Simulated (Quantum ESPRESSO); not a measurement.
# The valence band of TiS2 as photoemission sees it, part 21 of 22

Wanted: projected DOS of TiS2, weighted into photoemission and X-ray emission spectra, at several levels of theory.

Quantum ESPRESSO 7.5; DFT, PBE, plane waves, ultrasoft GBRV pseudopotentials, scalar-relativistic (the session's first sound run).

So far. Step 18 (Other settings: self-consistent run: diagonalization = …): Against step 2 (now other solver), the free energy stays within 0.05 meV an atom and the pressure goes from 0.416 GPa to 0.385 GPa. The two runs end at the same energy. Step 21 (Other settings: self-consistent run): Against step 2, the free energy moves by +0.1 meV an atom and the pressure goes from 0.416 GPa to 0.386 GPa.

The database entry behind the starting cell is an old determination (1949), so it need not match the best structure at ambient conditions.

### 22. Other settings: levels for the DOS

Level of this step: DFT, PBE, plane waves, ultrasoft GBRV pseudopotentials, scalar-relativistic; changed: smearing = "mp", degauss = 0.01029, mixing_beta = 0.1, mixing_mode = "plain" (Quantum ESPRESSO).

The levels for the density of states are solved on the fixed potential, without another SCF cycle.

The input, nscf.in:

```
&control
  calculation = 'nscf'
  prefix = 'pes'
  outdir = './tmp'
  pseudo_dir = './pp'
  verbosity = 'high'
/
&system
  ibrav = 0
  nat = 3
  ntyp = 2
  ecutwfc = 40.0
  ecutrho = 200.0
  occupations = 'smearing'
  nbnd = 22
  smearing = 'mp'
  degauss = 0.01029
/
&electrons
  conv_thr = 1.8e-08
  mixing_beta = 0.1
  electron_maxstep = 120
  mixing_mode = 'plain'
  diago_full_acc = .true.
  mixing_ndim = 4
/
ATOMIC_SPECIES
Ti 47.8670 ti_pbe_v1.4.uspp.F.UPF
S 32.0600 s_pbe_v1.4.uspp.F.UPF
CELL_PARAMETERS angstrom
 3.412000000 0.000000000 0.000000000
 -1.706000000 2.954878678 0.000000000
 0.000000000 0.000000000 5.695000000
ATOMIC_POSITIONS crystal
Ti 0.000000000 0.000000000 0.000000000
S 0.666666667 0.333333333 0.750000000
S 0.333333333 0.666666667 0.250000000
K_POINTS automatic
12 12 8 0 0 0
```

Launch:

```console
$ OMP_NUM_THREADS=1 mpirun -n 4 pw.x -nk 4 -in nscf.in > nscf.out
```

What it wrote:

```text
[banner, memory and clock lines left out]
Program PWSCF v.7.5 starts

          URL

     Atomic positions and unit cell read from directory:
     ./tmp/pes.save/

     Message from routine setup:
     using ibrav=0 with symmetry is DISCOURAGED, use correct ibrav instead

     G-vector sticks info

     bravais-lattice index     =            0
     lattice parameter (alat)  =       6.4477  a.u.
     unit-cell volume          =     387.4708 (a.u.)^3
     number of atoms/cell      =            3
     number of atomic types    =            2
     number of electrons       =        24.00
     number of Kohn-Sham states=           22
     kinetic-energy cutoff     =      40.0000  Ry
     charge density cutoff     =     200.0000  Ry
     Exchange-correlation=  SLA  PW   PBX  PBC
                           (   1   4   3   4   0   0   0)

     celldm(1)=   6.447746  celldm(2)=   0.000000  celldm(3)=   0.000000
     celldm(4)=   0.000000  celldm(5)=   0.000000  celldm(6)=   0.000000

     crystal axes: (cart. coord. in units of alat)
               a(1) = (   1.000000   0.000000   0.000000 )
               a(2) = (  -0.500000   0.866025   0.000000 )
               a(3) = (   0.000000   0.000000   1.669109 )

     reciprocal axes: (cart. coord. in units 2 pi/alat)
               b(1) = (  1.000000  0.577350 -0.000000 )
               b(2) = (  0.000000  1.154701  0.000000 )
               b(3) = (  0.000000 -0.000000  0.599122 )

     PseudoPot. # 1 for Ti read from file:
     ./pp/ti_pbe_v1.4.uspp.F.UPF
     Pseudo is Ultrasoft + core correction, Zval = 12.0
     Generated by new atomic code, or converted to UPF format
     Using radial grid of  851 points,  6 beta functions with:
                l(1) =   0
                l(2) =   0
                l(3) =   1
                l(4) =   1
                l(5) =   2
                l(6) =   2
     Q(r) pseudized with  6 coefficients,  rinner =    1.000   1.000   1.000
                                                       1.000   1.000

     PseudoPot. # 2 for S  read from file:
     ./pp/s_pbe_v1.4.uspp.F.UPF
     Pseudo is Ultrasoft + core correction, Zval =  6.0
     Generated by new atomic code, or converted to UPF format
     Using radial grid of  907 points,  6 beta functions with:
                l(1) =   0
                l(2) =   0
                l(3) =   1
                l(4) =   1
                l(5) =   2
                l(6) =   2
     Q(r) pseudized with  8 coefficients,  rinner =    1.300   1.300   1.300
                                                       1.300   1.300

     atomic species   valence    mass     pseudopotential
     Ti               12.00    47.86700     Ti( 1.00)
     S                 6.00    32.06000     S ( 1.00)

     12 Sym. Ops., with inversion, found

                                    s                        frac. trans.

      isym =  1     identity

 cryst.   s( 1) = (     1          0          0      )
                  (     0          1          0      )
                  (     0          0          1      )

 cart.    s( 1) = (  1.0000000  0.0000000  0.0000000 )
                  (  0.0000000  1.0000000  0.0000000 )
                  (  0.0000000  0.0000000  1.0000000 )

      isym =  2     180 deg rotation - cart. axis [1,0,0]

 cryst.   s( 2) = (     1          0          0      )
                  (    -1         -1          0      )
                  (     0          0         -1      )

 cart.    s( 2) = (  1.0000000  0.0000000  0.0000000 )
                  (  0.0000000 -1.0000000  0.0000000 )
                  (  0.0000000  0.0000000 -1.0000000 )

      isym =  3     120 deg rotation - cryst. axis [0,0,1]

 cryst.   s( 3) = (     0          1          0      )
                  (    -1         -1          0      )
                  (     0          0          1      )

 cart.    s( 3) = ( -0.5000000 -0.8660254  0.0000000 )
                  (  0.8660254 -0.5000000  0.0000000 )
                  (  0.0000000  0.0000000  1.0000000 )

      isym =  4     120 deg rotation - cryst. axis [0,0,-1]

 cryst.   s( 4) = (    -1         -1          0      )
                  (     1          0          0      )
                  (     0          0          1      )

 cart.    s( 4) = ( -0.5000000  0.8660254  0.0000000 )
                  ( -0.8660254 -0.5000000  0.0000000 )
                  (  0.0000000  0.0000000  1.0000000 )

      isym =  5     180 deg rotation - cryst. axis [0,1,0]

 cryst.   s( 5) = (    -1         -1          0      )
[...]
cart.    s( 5) = ( -0.5000000 -0.8660254  0.0000000 )
[...]
isym =  6     180 deg rotation - cryst. axis [1,1,0]

 cryst.   s( 6) = (     0          1          0      )
[...]
cart.    s( 6) = ( -0.5000000  0.8660254  0.0000000 )
[...]
isym =  7     inversion

 cryst.   s( 7) = (    -1          0          0      )
[...]
cart.    s( 7) = ( -1.0000000  0.0000000  0.0000000 )
[...]
isym =  8     inv. 180 deg rotation - cart. axis [1,0,0]

 cryst.   s( 8) = (    -1          0          0      )
[...]
cart.    s( 8) = ( -1.0000000  0.0000000  0.0000000 )
[...]
isym =  9     inv. 120 deg rotation - cryst. axis [0,0,1]

 cryst.   s( 9) = (     0         -1          0      )
[...]
cart.    s( 9) = (  0.5000000  0.8660254  0.0000000 )
[...]
isym = 10     inv. 120 deg rotation - cryst. axis [0,0,-1]

 cryst.   s(10) = (     1          1          0      )
[...]
cart.    s(10) = (  0.5000000 -0.8660254  0.0000000 )
[...]
isym = 11     inv. 180 deg rotation - cryst. axis [0,1,0]

 cryst.   s(11) = (     1          1          0      )
                  (     0         -1          0      )
                  (     0          0          1      )

 cart.    s(11) = (  0.5000000  0.8660254  0.0000000 )
                  (  0.8660254 -0.5000000  0.0000000 )
                  (  0.0000000  0.0000000  1.0000000 )

      isym = 12     inv. 180 deg rotation - cryst. axis [1,1,0]

 cryst.   s(12) = (     0         -1          0      )
                  (    -1          0          0      )
                  (     0          0          1      )

 cart.    s(12) = (  0.5000000 -0.8660254  0.0000000 )
                  ( -0.8660254 -0.5000000  0.0000000 )
                  (  0.0000000  0.0000000  1.0000000 )

   Cartesian axes

     site n.     atom                  positions (alat units)
         1        Ti     tau(   1) = (   0.0000000   0.0000000   0.0000000  )
[...]
11.2236  14.4851  15.7540  17.0460  17.7873  18.5053

     occupation numbers
[...]
-0.0000  -0.0000  -0.0000  -0.0000  -0.0000  -0.0000

          k = 0.0000 0.0962 0.2247 (  1664 PWs)   bands (ev):

[...]
occupation numbers
[...]
k = 0.0000 0.0962-0.2996 (  1660 PWs)   bands (ev):

[...]
occupation numbers
[...]
k = 0.0000 0.1925 0.0000 (  1669 PWs)   bands (ev):

[...]
occupation numbers
[...]
k = 0.0000 0.1925 0.0749 (  1668 PWs)   bands (ev):

[...]
occupation numbers
[...]
k = 0.0000 0.1925 0.1498 (  1662 PWs)   bands (ev):

[...]
occupation numbers
[...]
k = 0.0000 0.1925 0.2247 (  1666 PWs)   bands (ev):

[...]
occupation numbers
[...]
k = 0.0000 0.1925-0.2996 (  1664 PWs)   bands (ev):

[...]
occupation numbers
[...]
k = 0.0000 0.2887 0.0000 (  1661 PWs)   bands (ev):

[...]
occupation numbers
[...]
k = 0.0000 0.2887 0.0749 (  1664 PWs)   bands (ev):

[...]
k = 0.0000 0.2887 0.1498 (  1672 PWs)   bands (ev):

[...]
k = 0.0000 0.2887 0.2247 (  1662 PWs)   bands (ev):

[...]
k = 0.0000 0.2887-0.2996 (  1656 PWs)   bands (ev):

[...]
k = 0.0000 0.3849-0.2996 (  1664 PWs)   bands (ev):

[...]
k = 0.0000 0.4811-0.2996 (  1660 PWs)   bands (ev):

[...]
k = 0.0000-0.5774 0.0000 (  1638 PWs)   bands (ev):

[...]
k = 0.0000-0.5774 0.0749 (  1632 PWs)   bands (ev):

[...]
k = 0.0000-0.5774 0.1498 (  1640 PWs)   bands (ev):

[...]
k = 0.0000-0.5774 0.2247 (  1660 PWs)   bands (ev):

[...]
k = 0.0000-0.5774-0.2996 (  1652 PWs)   bands (ev):

[...]
k = 0.0833 0.1443-0.2996 (  1664 PWs)   bands (ev):

[...]
k = 0.0833 0.2406-0.2996 (  1666 PWs)   bands (ev):

[...]
k = 0.0833 0.3368-0.2996 (  1664 PWs)   bands (ev):

[...]
k = 0.0833 0.4330-0.2996 (  1660 PWs)   bands (ev):

[...]
k = 0.0833 0.5292-0.2996 (  1652 PWs)   bands (ev):

[...]
k = 0.1667 0.2887-0.2996 (  1654 PWs)   bands (ev):

[...]
k = 0.1667 0.3849-0.2996 (  1658 PWs)   bands (ev):

[...]
k = 0.1667 0.4811-0.2996 (  1652 PWs)   bands (ev):

[...]
k = 0.1667 0.5774-0.2996 (  1642 PWs)   bands (ev):

[...]
k = 0.2500 0.4330-0.2996 (  1642 PWs)   bands (ev):

[...]
k = 0.2500 0.5292 0.0000 (  1651 PWs)   bands (ev):

[...]
k = 0.2500 0.5292 0.0749 (  1648 PWs)   bands (ev):

[...]
k = 0.2500 0.5292 0.1498 (  1649 PWs)   bands (ev):

[...]
k = 0.2500 0.5292 0.2247 (  1654 PWs)   bands (ev):

[...]
k = 0.3333 0.5774 0.0000 (  1668 PWs)   bands (ev):

[...]
k = 0.3333 0.5774 0.0749 (  1659 PWs)   bands (ev):

[...]
k = 0.3333 0.5774 0.1498 (  1653 PWs)   bands (ev):

[...]
k = 0.3333 0.5774 0.2247 (  1650 PWs)   bands (ev):

[...]
k = 0.0000 0.2887-0.1498 (  1672 PWs)   bands (ev):

[...]
k = 0.0000 0.2887-0.2247 (  1662 PWs)   bands (ev):

[...]
k = 0.0000 0.3849-0.0749 (  1659 PWs)   bands (ev):

[...]
k = 0.0000 0.3849-0.1498 (  1655 PWs)   bands (ev):

[...]
k = 0.0000 0.3849-0.2247 (  1655 PWs)   bands (ev):

[...]
k = 0.0000 0.4811-0.0749 (  1645 PWs)   bands (ev):

[...]
k = 0.0000 0.4811-0.1498 (  1653 PWs)   bands (ev):

[...]
k = 0.0000 0.4811-0.2247 (  1652 PWs)   bands (ev):

[...]
k =-0.0833 0.2406-0.0749 (  1669 PWs)   bands (ev):

[...]
k =-0.0833 0.2406-0.1498 (  1668 PWs)   bands (ev):

[...]
k =-0.0833 0.2406-0.2247 (  1663 PWs)   bands (ev):

[...]
k =-0.0833 0.3368-0.0749 (  1656 PWs)   bands (ev):

[...]
k =-0.0833 0.3368-0.1498 (  1662 PWs)   bands (ev):

[...]
k =-0.0833 0.3368-0.2247 (  1663 PWs)   bands (ev):

[...]
k =-0.0833 0.4330-0.0749 (  1645 PWs)   bands (ev):

[...]
k =-0.0833 0.4330-0.1498 (  1649 PWs)   bands (ev):

[...]
k =-0.0833 0.4330-0.2247 (  1651 PWs)   bands (ev):

[...]
k =-0.0833 0.5292-0.0749 (  1641 PWs)   bands (ev):

[...]
k =-0.0833 0.5292-0.1498 (  1650 PWs)   bands (ev):

[...]
k =-0.0833 0.5292-0.2247 (  1649 PWs)   bands (ev):

[...]
k =-0.1667 0.3849-0.0749 (  1657 PWs)   bands (ev):

[...]
k =-0.1667 0.3849-0.1498 (  1651 PWs)   bands (ev):

[...]
occupation numbers
[...]
k =-0.1667 0.3849-0.2247 (  1649 PWs)   bands (ev):

[...]
occupation numbers
[...]
k =-0.1667 0.4811-0.0749 (  1649 PWs)   bands (ev):

[...]
occupation numbers
[...]
k =-0.1667 0.4811-0.1498 (  1643 PWs)   bands (ev):

[...]
occupation numbers
[...]
k =-0.1667 0.4811-0.2247 (  1646 PWs)   bands (ev):

[...]
11.8506  14.5109  15.9479  16.5399  17.2669  17.5134

     occupation numbers
[...]
-0.0000  -0.0000  -0.0000  -0.0000  -0.0000  -0.0000

          k =-0.2500 0.5292-0.0749 (  1648 PWs)   bands (ev):

[...]
11.2190  14.6827  16.5389  17.2010  17.7045  18.2531

     occupation numbers
[...]
-0.0000  -0.0000  -0.0000  -0.0000  -0.0000  -0.0000

          k =-0.2500 0.5292-0.1498 (  1649 PWs)   bands (ev):

   -49.8285 -26.1270 -26.0901 -26.0405  -4.1214  -4.0782   3.2144   3.5927
     4.2669   5.0349   5.4367   5.5734   8.9016   9.3095   9.5161  10.8419
    11.4657  14.9755  16.1301  16.7932  17.3839  18.1944

     occupation numbers
     1.0000   1.0000   1.0000   1.0000   1.0000   1.0000   1.0000   1.0000
     1.0000   1.0000   1.0000   1.0000  -0.0000  -0.0000  -0.0000  -0.0000
    -0.0000  -0.0000  -0.0000  -0.0000  -0.0000  -0.0000

          k =-0.2500 0.5292-0.2247 (  1654 PWs)   bands (ev):

   -49.8285 -26.1270 -26.0901 -26.0405  -4.1305  -4.0651   3.1854   3.4704
     4.3628   4.9083   5.5607   5.7004   8.8412   9.2477   9.4627  10.9939
    11.6838  15.0334  15.9635  16.5006  17.3134  18.0919

     occupation numbers
     1.0000   1.0000   1.0000   1.0000   1.0000   1.0000   1.0000   1.0000
     1.0000   1.0000   1.0000   1.0000  -0.0000  -0.0000  -0.0000  -0.0000
    -0.0000  -0.0000  -0.0000  -0.0000  -0.0000  -0.0000

     the Fermi energy is     7.8165 ev
     (compare with:     7.8188 eV, computed in scf)

     XML data file, pseudopotentials, collected wavefunctions

                                        0.00s GPU  (    1865 calls)
```

The job ended after 12 s (4 MPI ranks of Intel Xeon Platinum 8488C (Sapphire Rapids), shared host).

Numbers from this step:

- Fermi energy: 7.816 eV

(Continued in part 22 of 22.)

[Logs are printed without paths, hosts, clocks, repeated set-up lines and the standing remarks that a program may print on its own settings, such as how far it seeks lower states.]

[Hosts, paths, dates, database ids (printed as entryN), source tags and the programs' standing remarks are cut or masked in the printed files.]

[Maps of the electrostatic potential energy from the unnamed code leave out the sawtooth potential of an applied field or a dipole correction, so their vacuum need not be flat; work functions include it.]

[Peak lists hold at most the 14 tallest peaks of each spectrum; further lines can be left out.]
